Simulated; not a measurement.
**Sensitivity of the G0W0 gap of FeAs2 (Lollingite)**

A base run on FeAs2 (Lollingite), then changed inputs.

Program: an electronic-structure code. Level of theory: G0W0 on LDA, plane waves, PAW. Results are calculated unless marked as measured.

In doubt: one-shot GW on d or f shells is unsure, so the values of those runs are not to be relied on.

### 1. The structure

Symmetry: Pnnm, No. 58, orthorhombic system. The conventional cell has a = 5.301 Å, b = 5.986 Å, c = 2.882 Å, α = 90.00°, β = 90.00°, γ = 90.00°. Nearest to Fe lie 6 As at 2.36 to 2.39 Å. Nearest to As lie 3 Fe at 2.36 to 2.39 Å and 1 As at 2.49 Å. Farther neighbours are not listed.

The cell and positions come from the Crystallography Open Database and are kept as given unless a step says otherwise. The default PAW set here is soft_2. Its files were made with PBE.

### 2. The base run: 4×4×6 mesh, 724 empty bands, screening to 230 eV, plasmon pole

Now the one-shot GW correction: screening in the RPA, then the self-energy of the levels asked for.

File input.yaml:

```yaml
crystal:
  lattice:
    - [5.3012, 0.0, 0.0]
    - [0.0, 5.9858, 0.0]
    - [0.0, 0.0, 2.8822]
  atoms:
    - { symbol: Fe, position: [0.0, 0.0, 0.0] }
    - { symbol: Fe, position: [0.5, 0.5, 0.5] }
    - { symbol: As, position: [0.1763, 0.3624, 0.0] }
    - { symbol: As, position: [0.8237, 0.6376, 0.0] }
    - { symbol: As, position: [0.6763, 0.1376, 0.5] }
    - { symbol: As, position: [0.3237, 0.8624, 0.5] }
kpoints:
  mp_grid: { grid: [4, 4, 6] }
hamiltonian:
  xc: lda
scf:
  occupations: { method: fixed }
gw:
  n_empty_bands: 724
  ecut_chi: 230.0
  qp_bands: [v2, c2]
  qp_kpoints: band_edges
  screening: { model: godby_needs }
```

Launch:

```console
$ dft run input.yaml --threads 3 --pin off --max-ram 92160MiB --backend cuda --events-out ev --progress --plain --runs-dir out --devices 1 --max-vram 13GiB  # rebuilt from the run's record
```

Numbers of over 12 decimals in the logs are rounded to 6 here.

What it wrote:

```text
GPUs: using 1 of 1 available (devices: 1).
Engine: dft, x86_64-unknown-linux-gnu
Pseudopotentials: kind: paw
Pseudopotential: Fe, paw, valence charge 16, recommended cutoff 420 eV (normal), Fe.paw
Pseudopotential: As, paw, valence charge 15, recommended cutoff 420 eV (normal), As.paw
Functional definition: SPW92
  exchange = slater_x
  correlation = pw_c
device memory: the entry about to start is reckoned to put 1.9 GiB on a device that reports 46.4 GiB free (of which the cap on the GPU budget leaves the run 13.0 GiB)
GPU FFT provider: cuFFT
GPU libraries: cuBLAS 13.8.2, cuFFT 12.4.0, cuSOLVER 12.3.4
Crystal: 6 atoms, lattice volume = 91.458 Å³
Basis set: ecut = 420 eV, 1781 PW (Γ)
Bands: 56, of which v1, the nominal top of the filled ones, is band 46 counted from 1 (45 counted from 0)
Symmetry: 8 space group operations
Space group: Pnnm (ITA 58), of the structure as read, at distance tolerance 4.5e-5 Å
k-points: 36 of 96
Non-local potential: Fe, projectors of the file, l = 0: 3, l = 1: 2, l = 2: 3, l = 3: 1
Non-local potential: As, projectors of the file, l = 0: 2, l = 1: 2, l = 2: 3, l = 3: 1
PAW form: soft (Blöchl's): semilocal exchange-correlation on the pseudo side does not see the compensation charge
PAW frozen core: Fe, regenerated for the run's functional, and the local potential with it (the file was generated under x = pbe(κ = 0.804, μ = 0.219515), c = pbe(β = 0.066725))
PAW frozen core: As, regenerated for the run's functional, and the local potential with it (the file was generated under x = pbe(κ = 0.804, μ = 0.219515), c = pbe(β = 0.066725))
PAW one-centre angular grid: Fe, 590 points (default); XC on 64 Gauss nodes
PAW one-centre angular grid: As, 590 points (default); XC on 64 Gauss nodes
Initial density: superposition of atomic densities (neutral atoms: chi_scale 0, normalization atom), corrected by the library's trained network
Initial wavefunctions: pseudopotential atomic-orbital guess
GPU buffer pool allocated for 32400 grid points (all kernels)
GPU transforms: local potential and band sums: pruned to the plane-wave sphere, on 36×45×20
Functional: x = slater, c = lda
SCF iter   1: F=—  HF=-27936.826389 eV  |F-HF|=—  |Δ(HF+E_count)|=         —  Δρ=9.49e-3  dr2=4.18e-2  ethr=1.77e-3  ⟨swp⟩=4.4  Hψ=5913  notcnv=0  defer=261
preconditioner: auto → Resta (q_TF=auto, 2.731 Å⁻¹)  ε∞=9.5  [insulator: Δε(μ)=0.270 eV  Ē_g=8.012 eV  n_scr=38 (ndim 8)  ℏωp=23.3 eV  f_vac=0.000  ε∞_Penn≈9.5]
SCF iter   2: F=—  HF=-27936.827907 eV  |F-HF|=—  |Δ(HF+E_count)|=   1.52e-3  Δρ=9.81e-3  dr2=9.82e-2  ethr=4.54e-5  ⟨swp⟩=3.0  Hψ=4071  notcnv=0  defer=287
SCF iter   3: F=—  HF=-27936.819662 eV  |F-HF|=—  |Δ(HF+E_count)|=   8.24e-3  Δρ=5.86e-3  dr2=2.08e-2  ethr=4.54e-5  ⟨swp⟩=3.0  Hψ=2472  notcnv=0  defer=287
[...]
device memory: the entry about to start is reckoned to put 5.3 GiB on a device that reports 39.6 GiB free (of which the cap on the GPU budget leaves the run 13.0 GiB)
NSCF: frozen V_eff on 36 k-points
G₀W₀ screening: q 1/36
[... further progress lines ...]
SCF converged after 9 iterations
Free energy (F): -27936.816318 eV
Harris-Foulkes:  -27936.816318 eV  (|F-HF|=3.05e-8)
Internal energy: -27936.816318 eV  (E = F + TS)
E sigma→0 (E₀):  -27936.816318 eV
Fermi energy:    14.240246 eV
--- Per-component energies (eV) ---
  E_band       = -1229.173982
  E_kinetic    = 1130.334270
  E_local      = -10544.402309  (includes V_loc(G=0)·N_el)
  E_nonlocal   = -2220.504142
  E_hartree    = 5362.008276
  E_xc         = -555.841101
  E_vxc        = -629.083606  (∫ρ·V_xc dr)
  E_paw        = -9625.640145  (= ΣΔE_a)
  E_vpaw       = 310.477497  (= ΣTr[D̂ρ^β])
  E_aug_tail   = 0.001579  (compensation charges beyond the density's cutoff)
  E_ewald      = -11491.876738
  E_core_change = 9.103992  (= ΣΔE_core)
  E_smearing   = -0.000000  (= −TS)
  E_closure    = 0.000000  (closes the sum)
  Σ components = -27936.816318   (vs F -27936.816318, Δ=0.00e0)
--- Band table (eV; the first three rows and the last of 36) ---
  k-point 0: bands = [... 42 lower, 13.6783, 14.0303, 14.0827, 14.1629, 15.8356, 16.7035, 18.4363, 18.9442, ... 6 higher]
  k-point 1: bands = [... 42 lower, 13.6512, 13.7147, 13.8894, 13.9335, 14.7762, 15.9045, 16.3975, 17.6391, ... 6 higher]
  k-point 2: bands = [... 42 lower, 13.2988, 13.4734, 13.5829, 13.9085, 14.4943, 14.8592, 15.8490, 16.0193, ... 6 higher]
  k-point 35: bands = [... 42 lower, 13.4338, 13.4338, 14.2046, 14.2046, 14.7983, 14.7983, 16.6746, 16.6746, ... 6 higher]
--- G₀W₀: ω_p = 37.2427 eV, 96 q-points, 724 empty bands' worth ---
  eigenvalues of the whole cell's RPA ε∞ on this k-mesh (on a slab, of 1 + 4πα/V) = 25.8944, 28.4382, 41.2885; static W/v taken at q = 0 is 0.032753
  GN-PPA: 23369944/50283105 pairs with Re ω̃² < 0 across q-mesh
  gw.qp_kpoints: band_edges: 36 of 36 stored k-points solved, in 2 passes; an edge of the gap read off the rows below is read off those points alone
    ik  band        ε_KS         Σx   Σc(E_QP)       V_xc       Z   E_QP_lin       E_QP  E_QP is
     0    45     14.0827   -35.0041     5.7851   -30.2494  0.7033    15.1056    15.1132  root
     0    46     14.1629   -35.2905     5.8071   -30.5366  0.7025    15.2083    15.2161  root
     0    47     15.8356   -26.0968    -2.6931   -29.9278  0.7238    16.9776    16.9735  root
     0    48     16.7035   -11.0035    -4.3107   -15.4125  0.7997    16.8019    16.8018  root
     1    45     13.8894   -30.1463     2.8245   -28.2512  0.7220    14.8154    14.8189  root
     1    46     13.9335   -33.6180     5.5054   -29.0750  0.7082    14.8893    14.8959  root
     1    47     14.7762   -20.2250    -2.7126   -23.6327  0.7464    15.4725    15.4714  root
     1    48     15.9045   -24.8139    -2.8858   -28.7546  0.7293    16.9627    16.9594  root
[...]
35    45     14.2046   -22.5429     2.1902   -20.5693  0.7667    14.4210    14.4212  root
    35    46     14.2046   -22.5429     2.1902   -20.5693  0.7667    14.4210    14.4212  root
    35    47     14.7983   -25.4952    -4.0395   -30.7293  0.7049    16.0009    15.9928  root
    35    48     14.7983   -25.4952    -4.0395   -30.7293  0.7049    16.0009    15.9928  root
```

It took 6.1 min on 1 × NVIDIA H100 80GB HBM3 (shared by 6 runs) with 3 threads of AMD EPYC 7R13 (Zen 3), shared host; peak memory 6.9 GiB.

The column dr2 measures how far the density is from self-consistency, as an energy; F and HF (Harris–Foulkes) agree once it is small.

This step gave:

```
bands summed                                 : 770
plasmon-pole fit frequency                   : 37.24 eV
RPA ε∞ on this mesh (eigenvalues)            : 25.89, 28.44, 41.29
plane waves in the screening matrix          : 757
q-points in the mesh                         : 96
G0W0 gap on the mesh                         : 0.2552 eV
k of the valence top                         : 0, 0, 0
k of the conduction bottom                   : 0, 0, 0.1667
starting gap on the mesh                     : 0.2540 eV
Z at the valence top                         : 0.7025
Z at the conduction bottom                   : 0.7464
least direct G0W0 gap on the computed points : 0.5755 eV
```

The gap on the mesh goes from 0.25 eV to 0.26 eV, a correction of +0.001 eV, though a band edge has moved to another state.

### 3. Variant: plasmon pole at a typed frequency

Edit input.yaml of step 2 so:

```diff
@@ -13,3 +13,3 @@
 kpoints:
-  mp_grid: { grid: [4, 4, 6] }
+  mp_grid: { grid: [4, 2, 4] }
 hamiltonian:
@@ -19,4 +19,4 @@
 gw:
-  n_empty_bands: 724
-  ecut_chi: 230.0
+  n_empty_bands: 207
+  ecut_chi: 100
   qp_bands: [v2, c2]
@@ -24 +24,2 @@
   screening: { model: godby_needs }
+  plasmon_pole_fit_frequency: 10
```

What it wrote:

```text
GPUs: using 1 of 1 available (devices: 1).
[...]
GPU FFT provider: cuFFT
GPU libraries: cuBLAS 13.8.2, cuFFT 12.4.0, cuSOLVER 12.3.4
Crystal: 6 atoms, lattice volume = 91.458 Å³
Basis set: ecut = 420 eV, 1781 PW (Γ)
Bands: 56, of which v1, the nominal top of the filled ones, is band 46 counted from 1 (45 counted from 0)
[... 1 set-up line as in the run before ...]
[...]
k-points: 18 of 32
[...]
GPU buffer pool allocated for 32400 grid points (all kernels)
[...]
SCF iter   1: F=—  HF=-27936.799699 eV  |F-HF|=—  |Δ(HF+E_count)|=         —  Δρ=1.56e-2  dr2=1.68e-1  ethr=1.77e-3  ⟨swp⟩=4.4  Hψ=2960  notcnv=0  defer=130
[...]
SCF iter   8: F=-27936.779105 eV  HF=-27936.779105 eV  |F-HF|=2.51e-8  |Δ(HF+E_count)|=   2.87e-7  Δρ=8.75e-6  dr2=3.97e-8  ethr=1.09e-10  ⟨swp⟩=7.7  Hψ=3774  notcnv=0
SCF 1 converged in 8 iterations: F = -27936.779105 eV  dr2 = 3.97e-8
[...]
NSCF: frozen V_eff on 18 k-points
[...]
G₀W₀ screening: q 1/18
[... further progress lines ...]
[...]
SCF converged after 8 iterations
Free energy (F): -27936.779105 eV
[...]
Internal energy: -27936.779105 eV  (E = F + TS)
E sigma→0 (E₀):  -27936.779105 eV
Fermi energy:    14.184883 eV
[...]
--- Band table (eV; the first three rows and the last of 18) ---
  k-point 0: bands = [... 42 lower, 13.6126, 13.9530, 14.0146, 14.0828, 15.7685, 16.7105, 18.4491, 18.9557, ... 6 higher]
  k-point 1: bands = [... 42 lower, 13.4835, 13.5370, 13.5715, 13.7387, 14.4407, 15.2286, 15.8112, 16.5944, ... 6 higher]
  k-point 2: bands = [... 42 lower, 13.2726, 13.2726, 13.8472, 13.8472, 14.7082, 14.7082, 16.0459, 16.0459, ... 6 higher]
  k-point 17: bands = [... 42 lower, 13.3703, 13.3703, 14.1849, 14.1849, 14.7268, 14.7268, 16.6445, 16.6445, ... 6 higher]
--- G₀W₀: ω_p = 10.0000 eV, 32 q-points, 207 empty bands' worth ---
[...]
GN-PPA: 651722/1378073 pairs with Re ω̃² < 0 across q-mesh
  bands read: the sum over 253 bands ends inside a degenerate multiplet in 14 slots, whose members it reads at an even weight; the widest, k=2: bands 253 to 254 (counted from 1) at 1/2 each
[...]
0    45     14.0146   -35.0959     5.8948   -30.2979  0.6333    15.0946    15.1114  root
     0    46     14.0828   -35.3784     5.9346   -30.5522  0.6325    15.1740    15.1912  root
     0    47     15.7685   -25.9958    -2.6700   -29.8910  0.6692    17.0017    16.9937  root
     0    48     16.7105   -10.9573    -3.9339   -15.4144  0.7615    17.2347    17.2336  root
     1    45     13.5715   -31.3172     5.2162   -27.0916  0.6481    14.5473    14.5620  root
     1    46     13.7387   -29.9729     2.4725   -28.6586  0.6554    14.8865    14.8970  root
     1    47     14.4407   -24.9231    -1.8829   -27.9281  0.6592    15.5663    15.5627  root
     1    48     15.2286   -16.6266    -3.4988   -20.9099  0.7180    16.0197    16.0131  root
[...]
17    45     14.1849   -22.3861     2.6183   -20.2925  0.7200    14.7073    14.7096  root
    17    46     14.1849   -22.3861     2.6183   -20.2925  0.7200    14.7073    14.7096  root
    17    47     14.7268   -25.3291    -4.1473   -30.7418  0.6422    16.0097    15.9922  root
    17    48     14.7268   -25.3291    -4.1473   -30.7418  0.6422    16.0097    15.9922  root
```

The job ended after 26 s (1 × NVIDIA H100 80GB HBM3 (shared by 6 runs) with 3 threads; peak memory 1.3 GiB).

The G0W0 gap on the mesh is 0.371 eV.

Against the base:

```csv
setting,base,variant
mesh,4×4×6,4×2×4
empty bands,724,207
screening cutoff (eV),230.0,100
plasmon pole fit frequency,-,10
```

```csv
quantity,variant,base
starting gap on the mesh,0.256,0.254
G0W0 gap on the mesh,0.371,0.255
least direct G0W0 gap on the computed points,0.666,0.576
Z at the valence top,0.632,0.702
Z at the conduction bottom,0.659,0.746
```

### 4. Outcome

```json
{"base": "0.26 eV, 6.1 min", "plasmon pole at a typed frequency": "0.37 eV, 26 s"}
```

In words: Plasmon pole at a typed frequency: the gap moves by +0.12 eV and the time by a factor of 0.071. The variant differs from the base in mesh, empty bands, screening cutoff and plasmon pole fit frequency together, so the change can't be laid to one of them. All runs here use a coarse mesh and modest cutoffs; they test settings and are not final values. The 4×4×6 mesh is coarse for this cell (its supercell is 17 Å along the shortest edge). The RPA ε∞ on it, from the LDA start, is 25.89, 28.44 and 41.29; such meshes misread the long-range screening, most where the gap is narrow. The RPA ε∞ on this mesh reaches over 25; with a narrow direct gap a coarse mesh can overstate it, and the correction is then too small. The runs have no spin polarisation. For a closed low-spin shell that is the natural state; where a d or f shell is open it is a constraint, and the gap is then not the crystal's own. With d states at the gap, one-shot GW leans hard on its start. The many-body steps are scalar-relativistic: spin-orbit coupling is not in them.

[Paths, hosts, dates, memory and timing lines, banners, echoed tables and standing remarks are left out of the program output.]

[Logs are printed without paths, hosts, clocks, repeated set-up lines and the standing remarks that a program may print on its own settings, such as how far it seeks lower states.]

[Runs of the session that timed out or met a known fault of the program may be left out.]

[Cells called generated may have been cut or substituted from an entry of the Crystallography Open Database or the Materials Project.]

[Hosts, paths, dates, database ids (printed as entryN), source tags and the programs' standing remarks are cut or masked in the printed files.]
